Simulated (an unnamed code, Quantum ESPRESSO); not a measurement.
# Bilayer H-MoS2: surface electronic structure, part 2 of 6

How far below the vacuum do the levels of bilayer H-MoS2 lie, and where along the normal do they sit?

From the literature, measured:
- Band energy, upper valence subband at Gamma (VB maximum), binding energy against Fermi level (approximate): 1.3 eV (ARPES; MBE-grown, nominal 1.4 ML, bilayer growth on graphene/Ir(111); 20 K; Mixed-thickness sample (1.4 ML total coverage); relative to the substrate-dependent Fermi level). “Narrow photoluminescence peak of epitaxial MoS2 on graphene/Ir(111)”, 2018, arxiv:1809.01886.
- Band energy, valence band maximum at Gamma relative to Fermi level, bilayer: -1.25 eV (ARPES; CVD bilayer flake transferred onto epitaxial graphene on SiC; 300 K; Referenced to the Fermi level, so depends on doping and band alignment with the graphene/SiC substrate). “Large area molybdenum disulphide- epitaxial graphene vertical Van der Waals heterostructures”, 2016, pmc:4894673.
- Band energy, shift of valence band maximum towards Fermi level from monolayer to bilayer: 0.15 eV (spatially resolved valence-band photoemission (XPEEM); APCVD-grown islands on graphite; 20 K; Difference between two island locations on HOPG, from angle-integrated spectra relative to Fermi level; measurement temperature not shown in the passage). “Inter-Layer Coupling Induced Valence Band Edge Shift in Mono- to Few-Layer MoS2”, 2017, pmc:5233980.

The unnamed code and Quantum ESPRESSO 7.5; DFT, PBEsol, plane-wave PAW, default files, scalar-relativistic (the session's first sound run).

So far, gap on the k-mesh (eV): step 2 (the crystal that the slab is cut from) 0.841.

**3. Relaxation**

System of this step: MoS2. The cell holds 6 atoms: 4 S and 2 Mo. Cell: a = 3.169 Å, b = 3.169 Å, c = 24.292 Å, α = 90.0°, β = 90.0°, γ = 120.0°. It derives from MoS2. How the cell was made: sheets cut from a layered crystal; 2 sheets. Regions: L1, 1 atom (1 S); L2, 1 atom (1 Mo); L3, 1 atom (1 S); rest, 3 atoms (2 S and 1 Mo). Vacuum lies along c.

The cut or typed positions aren't at rest, and spectra shift with geometry, so the relaxation comes first. A dispersion term is on, which sets the spacing of the sheets.

File input.yaml:

```yaml
crystal:
  lattice:
    - [3.169, 0.0, 0.0]
    - [-1.5845, 2.744434505, 0.0]
    - [0.0, 0.0, 24.292296]
  atoms:
    - { symbol: S, position: [0.333333333, 0.666666667, 0.691260143] }
    - { symbol: Mo, position: [0.666666667, 0.333333333, 0.626830333] }
    - { symbol: S, position: [0.333333333, 0.666666667, 0.562400524] }
    - { symbol: S, position: [0.666666667, 0.333333333, 0.437599476] }
    - { symbol: Mo, position: [0.333333333, 0.666666667, 0.373169667] }
    - { symbol: S, position: [0.666666667, 0.333333333, 0.308739857] }
kpoints:
  mp_grid: { grid: [12, 12, 1] }
scf:
  occupations: { method: fermi_dirac, width: 0.02 }
  n_extra_bands: 8
hamiltonian:
  xc: pbesol
  pseudopotentials: { kind: paw }
  dispersion: d3bj
output:
  forces: true
  write_potential: true
  volumetric_format: []
relax:
  f_tol: 0.03
  max_steps: 45
  cell: { fix: [c, alpha, beta] }
```

Run with:

```
> dft run input.yaml --threads 4 --pin off --max-ram 12288MiB --backend cpu --events-out ev --progress --plain --runs-dir out
```

Numbers of over 12 decimals in the logs are rounded to 6 here.

The program printed:

```text
[...]
Crystal: 6 atoms, lattice volume = 211.273 Å³
Basis set: ecut = 420 eV, 4113 PW (Γ), exchange–correlation on 48×48×360 points (8 copies of the dense FFT grid, shifted against one another)
Bands: 34, of which v1, the nominal top of the filled ones, is band 26 counted from 1 (25 counted from 0)
Symmetry: 12 space group operations
[...]
k-points: 19 of 144
[...]
SCF iter   1: F=—  HF=-13342.097839 eV  |F-HF|=—  |Δ(HF+E_count)|=         —  Δρ=5.14e-3  dr2=1.08e-1  ethr=1.77e-3  ⟨swp⟩=11.7  Hψ=3780  notcnv=0
[...]
SCF iter   9: F=-13342.096892 eV  HF=-13342.096892 eV  |F-HF|=1.11e-8  |Δ(HF+E_count)|=   6.93e-8  Δρ=2.18e-6  dr2=2.34e-8  ethr=1.92e-10  ⟨swp⟩=10.5  Hψ=4696  notcnv=0
SCF 1 converged in 9 iterations: F = -13342.096892 eV  dr2 = 2.34e-8
[...]
relax step   1: F+E_penalty+E_count = -13342.09689221 eV  Δ(F+E_penalty+E_count) = +0.000e0 eV  max|allowed force component| = 3.841e-1 eV/Å  Δτ_max = 0.0000 Å  P = -2.854 GPa  Ω = 211.273 Å³  fix = [c, alpha, beta]  reactions: c -2.313 GPa  (9 SCF iters, dr2 threshold 1.00e-7 eV, accepted)
Crystal: 6 atoms, lattice volume = 197.643 Å³
Basis set: ecut = 420 eV, 3837 PW (Γ), exchange–correlation on 48×48×360 points (8 copies of the dense FFT grid, shifted against one another)
[...]
iter 1 solved again at ethr=8.33e-4 eV; its pass at ethr=3.10e-3 eV (dr2=4.33e-1 eV) is discarded
[...]
SCF iter   9: F=-13342.145607 eV  HF=-13342.145607 eV  |F-HF|=2.26e-8  |Δ(HF+E_count)|=   5.06e-8  Δρ=1.24e-5  dr2=1.21e-7  ethr=1.15e-9  ⟨swp⟩=12.1  Hψ=5482  notcnv=0
SCF 2 converged in 9 iterations: F = -13342.145607 eV  dr2 = 1.21e-7
relax step   2: F+E_penalty+E_count = -13342.14560673 eV  Δ(F+E_penalty+E_count) = -4.871e-2 eV  max|allowed force component| = 3.086e-1 eV/Å  Δτ_max = 0.1938 Å  P = +0.970 GPa  Ω = 197.643 Å³  energy of the carried Pulay correction = +5.565e-4 eV  fix = [c, alpha, beta]  reactions: c -1.034 GPa  (9 SCF iters, dr2 threshold 6.00e-7 eV, accepted)
Crystal: 6 atoms, lattice volume = 204.197 Å³
Basis set: ecut = 420 eV, 3957 PW (Γ), exchange–correlation on 48×48×360 points (8 copies of the dense FFT grid, shifted against one another)
[...]
SCF iter   8: F=-13342.199206 eV  HF=-13342.199206 eV  |F-HF|=1.53e-8  |Δ(HF+E_count)|=   1.91e-7  Δρ=1.58e-5  dr2=1.61e-7  ethr=1.15e-9  ⟨swp⟩=10.5  Hψ=5623  notcnv=0
SCF 3 converged in 8 iterations: F = -13342.199206 eV  dr2 = 1.61e-7
relax step   3: F+E_penalty+E_count = -13342.19920610 eV  Δ(F+E_penalty+E_count) = -5.360e-2 eV  max|allowed force component| = 2.806e-2 eV/Å  Δτ_max = 0.0714 Å  P = -0.213 GPa  Ω = 204.197 Å³  energy of the carried Pulay correction = +2.844e-4 eV  fix = [c, alpha, beta]  reactions: c -0.272 GPa  (8 SCF iters, dr2 threshold 6.00e-7 eV, accepted)
[...]
relax step   4: F+E_penalty+E_count = -13342.20025060 eV  Δ(F+E_penalty+E_count) = -1.045e-3 eV  max|allowed force component| = 1.611e-2 eV/Å  Δτ_max = 0.0339 Å  P = -0.062 GPa  Ω = 204.067 Å³  energy of the carried Pulay correction = +2.897e-4 eV  fix = [c, alpha, beta]  reactions: c -0.005 GPa  (9 SCF iters, dr2 threshold 8.44e-8 eV, accepted)
[...]
relax step   5: F+E_penalty+E_count = -13342.20043707 eV  Δ(F+E_penalty+E_count) = -1.865e-4 eV  max|allowed force component| = 9.503e-4 eV/Å  Δτ_max = 0.0075 Å  P = -0.004 GPa  Ω = 203.854 Å³  energy of the carried Pulay correction = +2.984e-4 eV  fix = [c, alpha, beta]  reactions: c -0.006 GPa  (8 SCF iters, dr2 threshold 2.04e-8 eV, accepted)
[...]
SCF iter   7: F=-13342.200139 eV  HF=-13342.200139 eV  |F-HF|=3.09e-11  |Δ(HF+E_count)|=  2.91e-11  Δρ=1.02e-7  dr2=2.53e-11  ethr=1.00e-12  ⟨swp⟩=6.9  Hψ=4089  notcnv=0
SCF 6 converged in 7 iterations: F = -13342.200139 eV  dr2 = 2.53e-11
relax step   6: F+E_penalty+E_count = -13342.20013886 eV  Δ(F+E_penalty+E_count) = +2.982e-4 eV  max|allowed force component| = 1.033e-3 eV/Å  Δτ_max = 0.0000 Å  P = -0.003 GPa  Ω = 203.854 Å³  fix = [c, alpha, beta]  reactions: c -0.005 GPa  stress off target by 2.28e-3 GPa on what of the cell is left free  SCF on the basis re-selected at this cell (its energy is not comparable with the rows above)  (7 SCF iters)
basis re-selected at this cell: Δ(F+E_penalty+E_count) = +2.982e-4 eV, ΔP = +0.000 GPa vs the last step (what re-selecting the basis moved, of the pressure what is left beyond the Pulay correction that the steps carried, after the strain that the cell walked since its last selection, with what the two solves' SCF thresholds leave and, on support functions, any second-order correction that the steps lacked; it is no m [...]
SCF converged after 7 iterations
Free energy (F): -13342.200139 eV
[...]
Internal energy: -13342.200139 eV  (E = F + TS)
E sigma→0 (E₀):  -13342.200139 eV
Fermi energy:    3.632987 eV
[...]
--- Forces (eV/Å), atoms counted from 1 ---
  atom   1  S      0.00000000     0.00000000     0.00103253
  atom   2  Mo     0.00000000     0.00000000    -0.00002887
  atom   3  S      0.00000000     0.00000000     0.00086207
  atom   4  S      0.00000000    -0.00000000    -0.00086207
  atom   5  Mo     0.00000000    -0.00000000     0.00002887
  atom   6  S      0.00000000    -0.00000000    -0.00103253
  max |Σ_I F_I| component: 3.47e-18 eV/Å
--- Stress (GPa, compression-positive) ---
       -0.002284       0.000000       0.000000
        0.000000      -0.002284       0.000000
        0.000000       0.000000      -0.005216
  P = ⅓ Tr σ = -0.0033 GPa (-0.033 kbar)
--- Band table (eV; the first three rows and the last of 19) ---
  k-point 0: bands = [... 22 lower, 1.1047, 1.2269, 2.1311, 3.1417, 5.4171, 5.4171, 5.4591, 5.4591, ... 4 higher]
  k-point 1: bands = [... 22 lower, 1.2050, 1.5966, 2.1292, 2.9543, 5.3052, 5.3214, 5.4092, 5.4477, ... 4 higher]
  k-point 2: bands = [... 22 lower, 1.2036, 1.6465, 2.0155, 2.3675, 4.8102, 5.0556, 5.1665, 5.2040, ... 4 higher]
  k-point 18: bands = [... 22 lower, 0.3617, 0.3617, 2.4107, 2.5630, 4.4149, 4.4149, 5.0663, 5.8582, ... 4 higher]
--- Relaxed structure (5 steps of the walk, 5 accepted, 1 SCFs on fresh bases) ---
  F+E_penalty+E_count = -13342.20013886 eV   max|allowed force component| = 1.033e-3 eV/Å   (the final SCF, on the basis selected at the relaxed cell)
  cell:  # Å, volume = 203.8539 Å³
    - [3.112863, 0.0, 0]
    - [-1.556431, 2.695818, 0]
    - [0, 0, 24.292296]
  atoms:
    - { symbol: S, position: [0.333333, 0.666667, 0.685088] }
    - { symbol: Mo, position: [0.666667, 0.333333, 0.620704] }
    - { symbol: S, position: [0.333333, 0.666667, 0.556332] }
    - { symbol: S, position: [0.666667, 0.333333, 0.443668] }
    - { symbol: Mo, position: [0.333333, 0.666667, 0.379296] }
    - { symbol: S, position: [0.666667, 0.333333, 0.314912] }
```

Wall time 15 s (4 threads of Arm Neoverse V1, shared host); peak memory 0.61 GiB; 58 s of CPU time.

Relaxation path:

```
step  energy less that of the first step (eV)  largest force component (eV/Å)  pressure (GPa)  volume (Å³)
   1                                   0.0000                          0.3841           -2.85       211.27
   2                                  -0.0487                          0.3086            0.97       197.64
   3                                  -0.1023                          0.0281           -0.21       204.20
   4                                  -0.1034                          0.0161           -0.06       204.07
   5                                  -0.1035                          0.0009            0.00       203.85
  6*                                  -0.1032                          0.0010            0.00       203.85
```

Relaxation steps marked * repeat the geometry before them on a plane-wave basis chosen anew for their cell, so energy and pressure can jump there.

The run keeps the 12 symmetry operations that it works with, so distortions that break them were not tested.

| cell as run | before | after | change |
| --- | --- | --- | --- |
| a (Å) | 3.169 | 3.113 | -1.8 % |
| b (Å) | 3.169 | 3.113 | -1.8 % |

The atoms that moved most (Å, along periodic axes as changes of fractional coordinates times the final cell, across vacuum about the mean position):

| atom | dx | dy | dz | length |
| --- | --- | --- | --- | --- |
| S6 | 0.000 | 0.000 | 0.150 | 0.150 |
| S1 | 0.000 | 0.000 | -0.150 | 0.150 |
| Mo2 | 0.000 | 0.000 | -0.149 | 0.149 |
| Mo5 | 0.000 | 0.000 | 0.149 | 0.149 |
| S3 | 0.000 | 0.000 | -0.147 | 0.147 |
| S4 | 0.000 | 0.000 | 0.147 | 0.147 |

The relaxed structure:

```cif
data_structure
_symmetry_space_group_name_H-M 'P 1'
_symmetry_Int_Tables_number 1
_cell_length_a 3.1129
_cell_length_b 3.1129
_cell_length_c 24.2923
_cell_angle_alpha 90.000
_cell_angle_beta 90.000
_cell_angle_gamma 120.000
_cell_volume 203.85
loop_
_atom_site_label
_atom_site_type_symbol
_atom_site_fract_x
_atom_site_fract_y
_atom_site_fract_z
_atom_site_occupancy
S1 S 0.33333 0.66667 0.68509 1
Mo2 Mo 0.66667 0.33333 0.62070 1
S3 S 0.33333 0.66667 0.55633 1
S4 S 0.66667 0.33333 0.44367 1
Mo5 Mo 0.33333 0.66667 0.37930 1
S6 S 0.66667 0.33333 0.31491 1
```

This step gave:

```yaml
free_energy: -13342.2001 eV
fermi_energy: 3.633 eV
symmetry_operations: 12
pressure: -0.003261 GPa
gap_on_the_k_mesh: 1.018 eV
ionisation_potential_upper_face: 5.302 eV
upper_vacuum_level_less_the_lowest_empty_level_kohn_sham_affinity: 4.284 eV
ionisation_potential_lower_face: 5.302 eV
```

The relaxation ends with a largest force component of 0.0010 eV/Å.

**4. Bands by layer**

This is the main run. States are solved along the surface zone's path and weighed by where they lie along the normal, since photoemission sees the top layers.

File input.yaml:

```yaml
crystal:
  lattice:
    - [3.1128626619, 0.0, 0.0]
    - [-1.556431331, 2.6958181437, 0.0]
    - [0.0, 0.0, 24.292296]
  atoms:
    - { symbol: S, position: [0.3333333333, 0.6666666667, 0.6850884435] }
    - { symbol: Mo, position: [0.6666666667, 0.3333333333, 0.6207038907] }
    - { symbol: S, position: [0.3333333333, 0.6666666667, 0.556332152] }
    - { symbol: S, position: [0.6666666667, 0.3333333333, 0.443667848] }
    - { symbol: Mo, position: [0.3333333333, 0.6666666667, 0.3792961093] }
    - { symbol: S, position: [0.6666666667, 0.3333333333, 0.3149115565] }
kpoints:
  mp_grid: { grid: [12, 12, 1] }
scf:
  occupations: { method: fermi_dirac, width: 0.02 }
  n_extra_bands: 8
hamiltonian:
  xc: pbesol
  pseudopotentials: { kind: paw }
output:
  forces: true
  write_potential: true
  volumetric_format: []
  efg: { contact_densities: true }
  dos:
    projected: true
    de: 0.05
    e_range: [-30, 12]
    method: { smearing: { sigma: 0.12, scheme: gaussian } }
  eigenstates:
    kpoints:
      - [0.33333333, 0.33333333, 0.0]
      - [0.31666667, 0.31666667, 0.0]
      - [0.3, 0.3, 0.0]
      - [0.28333333, 0.28333333, 0.0]
      - [0.26666667, 0.26666667, 0.0]
      - [0.25, 0.25, 0.0]
      # [... 40 more points ...]
      - [0.36666667, 0.26666667, 0.0]
      - [0.35, 0.3, 0.0]
    e_range: [-8.0, 6.0]
    unfold:
      supercell_matrix: [[1, 0, 0], [0, 1, 0], [0, 0, 1]]
      layers:
        axis: 3
        edges: [0.150251, 0.411482, 0.411582, 0.588417, 0.588517, 0.849749]
```

The program printed:

```text
[...]
Crystal: 6 atoms, lattice volume = 203.854 Å³
Basis set: ecut = 420 eV, 3957 PW (Γ), exchange–correlation on 48×48×360 points (8 copies of the dense FFT grid, shifted against one another)
Bands: 34, of which v1, the nominal top of the filled ones, is band 26 counted from 1 (25 counted from 0)
Symmetry: 12 space group operations
[...]
k-points: 19 of 144
[...]
SCF iter   1: F=—  HF=-13340.265168 eV  |F-HF|=—  |Δ(HF+E_count)|=         —  Δρ=5.28e-3  dr2=1.26e-1  ethr=1.77e-3  ⟨swp⟩=11.9  Hψ=3957  notcnv=0
[...]
SCF iter   9: F=-13340.262683 eV  HF=-13340.262683 eV  |F-HF|=1.17e-8  |Δ(HF+E_count)|=   4.19e-8  Δρ=2.59e-6  dr2=6.61e-9  ethr=1.92e-10  ⟨swp⟩=17.8  Hψ=5658  notcnv=0
SCF 1 converged in 9 iterations: F = -13340.262683 eV  dr2 = 6.61e-9
[...]
NSCF: frozen V_eff on 48 k-points
SCF converged after 9 iterations
Free energy (F): -13340.262683 eV
[...]
Internal energy: -13340.262683 eV  (E = F + TS)
E sigma→0 (E₀):  -13340.262683 eV
Fermi energy:    3.633004 eV
[...]
--- Forces (eV/Å), atoms counted from 1 ---
  atom   1  S     -0.00000000     0.00000000     0.07696587
  atom   2  Mo     0.00000000     0.00000000     0.09691413
  atom   3  S     -0.00000000     0.00000000     0.03673837
  atom   4  S      0.00000000    -0.00000000    -0.03673837
  atom   5  Mo    -0.00000000     0.00000000    -0.09691413
  atom   6  S      0.00000000    -0.00000000    -0.07696587
  max |Σ_I F_I| component: 2.78e-17 eV/Å
[...]
atom   1  S  V_zz =    -5.775047   η = 0.0000   by run symmetry: allowed
            electrostatic potential = -1628.282217 V   contact ρ = 19704.001217 e/Å³
  atom   2  Mo V_zz =    -7.291669   η = 0.0000   by run symmetry: allowed
            electrostatic potential = -6342.982798 V   contact ρ = 594306.109020 e/Å³
  atom   3  S  V_zz =    -4.883860   η = 0.0000   by run symmetry: allowed
            electrostatic potential = -1628.248234 V   contact ρ = 19704.385067 e/Å³
  atom   4  S  V_zz =    -4.883860   η = 0.0000   by run symmetry: allowed
            electrostatic potential = -1628.248234 V   contact ρ = 19704.385067 e/Å³
  atom   5  Mo V_zz =    -7.291669   η = 0.0000   by run symmetry: allowed
            electrostatic potential = -6342.982798 V   contact ρ = 594306.109020 e/Å³
  atom   6  S  V_zz =    -5.775047   η = 0.0000   by run symmetry: allowed
            electrostatic potential = -1628.282217 V   contact ρ = 19704.001217 e/Å³
--- Band table (eV; the first three rows and the last of 19) ---
  k-point 0: bands = [... 22 lower, 1.1047, 1.2269, 2.1311, 3.1417, 5.4171, 5.4171, 5.4592, 5.4592, ... 4 higher]
  k-point 1: bands = [... 22 lower, 1.2051, 1.5966, 2.1292, 2.9543, 5.3052, 5.3214, 5.4092, 5.4477, ... 4 higher]
  k-point 2: bands = [... 22 lower, 1.2036, 1.6465, 2.0155, 2.3675, 4.8103, 5.0556, 5.1665, 5.2040, ... 4 higher]
  k-point 18: bands = [... 22 lower, 0.3618, 0.3618, 2.4107, 2.5630, 4.4149, 4.4149, 5.0663, 5.8583, ... 4 higher]
```

The job ended after 8.3 s (4 threads; peak memory 0.63 GiB; 31 s of CPU time).

This step gave:

```yaml
free_energy: -13340.2627 eV
share_of_occupied_states_in_no_projected_shell: 0.0114 of the occupied states in the window
```

A(k,E), total over k along the path and E. Zero: valence-band maximum.

Values in eV⁻¹, 12 rows by 16 columns, each cell a mean:
```
1.5 2.7 3.5 3.4 4.2 5.7 5.6 5.9 5.0 3.5 2.7 3.0 3.1 3.0 2.2 1.5
2.1 1.7 1.7 2.2 2.0 0.9 0.6 0.7 1.3 2.0 2.1 1.3 0.9 1.0 1.6 2.1
0.4 0.3 0.4 0.6 0.4 0.4 0.6 0.5 0.4 0.4 0.3 0.3 0.2 0.2 0.3 0.4
1.2 0.5 0.3 0.3 0.6 1.2 1.1 1.2 0.9 0.3 0.3 0.3 0.3 0.4 0.7 1.2
1.2 1.8 1.8 2.1 2.7 2.0 1.5 1.7 2.2 1.9 1.1 2.0 2.7 2.0 1.7 1.1
0.5 1.2 2.4 2.6 1.9 2.7 4.4 3.6 2.3 3.3 4.2 2.9 2.0 1.9 0.8 0.5
2.0 1.6 1.7 2.1 3.3 3.8 2.9 3.3 4.0 3.0 1.8 2.0 2.0 2.6 2.5 2.1
2.4 2.8 2.4 2.1 2.9 3.5 3.5 3.6 2.9 1.8 2.1 2.0 1.8 1.8 2.7 2.4
3.2 3.4 3.0 3.8 2.5 0.7 0.4 0.5 1.7 3.0 2.3 1.8 1.8 1.9 2.4 3.1
2.4 1.2 2.4 1.6 0.9 0.3 0.2 0.3 0.5 1.3 2.3 2.2 1.9 1.7 1.5 2.5
2.7 3.4 2.2 1.5 1.3 1.1 1.0 1.0 1.2 1.5 1.9 1.9 2.0 2.5 3.3 2.7
0.9 0.5 0.4 0.3 0.6 1.0 1.1 1.0 0.8 0.4 0.5 1.3 1.8 1.6 0.9 0.9
```
Columns: k along the path (Å⁻¹) from 0 to 3.18; rows upwards: E (eV) from -7.21 to 2.50.

A(k,E), top over k along the path and E. Zero: valence-band maximum.

Values in eV⁻¹, 12 rows by 16 columns, each cell a mean:
```
0.58 1.10 1.44 1.33 1.53 1.95 1.85 1.98 1.77 1.32 1.06 1.28 1.39 1.28 0.87 0.57
0.89 0.68 0.66 0.83 0.73 0.31 0.20 0.23 0.47 0.76 0.82 0.57 0.42 0.41 0.68 0.89
0.18 0.12 0.17 0.22 0.14 0.13 0.16 0.14 0.12 0.13 0.12 0.10 0.10 0.10 0.12 0.19
0.51 0.19 0.12 0.12 0.19 0.34 0.32 0.34 0.27 0.12 0.10 0.11 0.12 0.16 0.28 0.53
0.49 0.76 0.72 0.77 0.95 0.75 0.59 0.66 0.80 0.66 0.41 0.69 0.94 0.75 0.67 0.47
0.16 0.36 0.76 0.87 0.61 0.94 1.59 1.29 0.77 1.14 1.50 0.99 0.63 0.59 0.24 0.15
0.62 0.52 0.54 0.72 1.20 1.43 1.09 1.23 1.47 1.06 0.58 0.60 0.62 0.81 0.79 0.62
0.79 0.95 0.80 0.72 1.00 1.31 1.33 1.37 1.04 0.62 0.72 0.69 0.62 0.57 0.84 0.81
1.07 1.07 1.01 1.29 0.91 0.27 0.15 0.18 0.61 1.07 0.80 0.62 0.62 0.69 0.83 1.01
0.71 0.37 0.77 0.60 0.33 0.13 0.09 0.10 0.21 0.48 0.73 0.75 0.67 0.58 0.47 0.73
0.80 1.05 0.70 0.50 0.45 0.43 0.40 0.42 0.45 0.50 0.62 0.58 0.59 0.75 1.03 0.80
0.26 0.16 0.11 0.09 0.18 0.33 0.37 0.35 0.27 0.13 0.17 0.40 0.52 0.44 0.24 0.26
```
Columns: k along the path (Å⁻¹) from 0 to 3.18; rows upwards: E (eV) from -7.21 to 2.50.

A(k,E), middle over k along the path and E. Zero: valence-band maximum.

Ten even steps from '0' (0.05 eV⁻¹) to '9' (2.76 eV⁻¹), each cell a mean:
```
011112223589999642111111111110
111111234442223443322110011111
111111112100000112221000000111
000001110000000000000000000000
000000000000000000000000000000
000000000001211000000000000000
000000000121112100000000000000
010000002210001120000000011110
000111233211111122111234211000
000124443222222222334433310000
001232111134543223543211231100
222212322332122333233333344222
221122113433333333211111123222
223331133233333221232111112322
223322332310001332111222333432
345433442000000023322111111233
442234310000000001322111112234
311132100000000000123211111123
443421110000000001112333322244
345432111000000001122222235643
211100001110001110001233333222
000000000001110000000012110000
```
Columns: k along the path (Å⁻¹) from 0 to 3.18; rows upwards: E (eV) from -7.21 to 2.50.

Peaks of A(k,E) at the labelled points: for each region the eleven nearest the zero at most, each over 6 % of that point's highest, and the highest may be left out; weight and spread sum the levels within three half widths or 0.3 eV, so near peaks share levels. Peaks of the spectral function, the first 40 of 73 rows:

```csv
point,weight on,E (eV),A (1/eV),weight near the peak,rms spread of levels (eV)
K,total,-6.35,3.089,2,0.077
K,total,-5.55,3.849,3,0.24
K,total,-4.87,3.259,4,0.293
K,total,-4.37,4.001,3,0.212
K,total,-3.67,3.736,2,0
K,total,-2.79,3.485,2,0
K,total,-0.65,2.909,2,0.076
K,total,1.27,3.458,2,0
K,total,1.91,2.109,1,0
K,top,-6.33,0.965,0.629,0.077
K,top,-5.55,1.001,0.825,0.25
K,top,-4.87,1.027,1.33,0.295
K,top,-4.37,1.36,0.996,0.207
K,top,-3.67,1.271,0.686,0
K,top,-2.79,1.028,0.58,0
K,top,-0.65,1.259,0.872,0.076
K,top,1.27,1.494,0.875,0
K,top,1.91,0.766,0.346,0
K,middle,-5.55,1.845,1.348,0.219
K,middle,-4.87,1.204,1.339,0.289
K,middle,-4.37,1.28,1.007,0.219
K,middle,-3.67,1.194,0.627,0
K,middle,-2.79,1.427,0.839,0
K,middle,-0.67,0.391,0.255,0.076
K,middle,1.27,0.468,0.248,0
K,middle,1.93,0.577,0.308,0
Γ,total,-6.97,1.732,1,0
Γ,total,-6.19,1.755,1,0
Γ,total,-3.25,8.169,5,0.014
Γ,total,-2.05,7.689,5,0.061
Γ,total,-1.01,2.059,1,0
Γ,total,-0.01,1.846,1,0
Γ,total,2.35,8.953,8,0.149
Γ,top,-6.97,0.58,0.33,0
Γ,top,-6.19,0.707,0.409,0
Γ,top,-3.25,3.151,1.931,0.013
Γ,top,-2.05,2.812,1.833,0.062
Γ,top,-1.01,0.807,0.404,0
Γ,top,-0.01,0.476,0.24,0
Γ,top,2.39,2.978,2.651,0.144
```

(Continued in part 3 of 6.)

[Logs are printed without paths, hosts, clocks, repeated set-up lines and the standing remarks that a program may print on its own settings, such as how far it seeks lower states.]

[Hosts, paths, dates, database ids (printed as entryN), source tags and the programs' standing remarks are cut or masked in the printed files.]

[Maps of the electrostatic potential energy from the unnamed code leave out the sawtooth potential of an applied field or a dipole correction, so their vacuum need not be flat; work functions include it.]
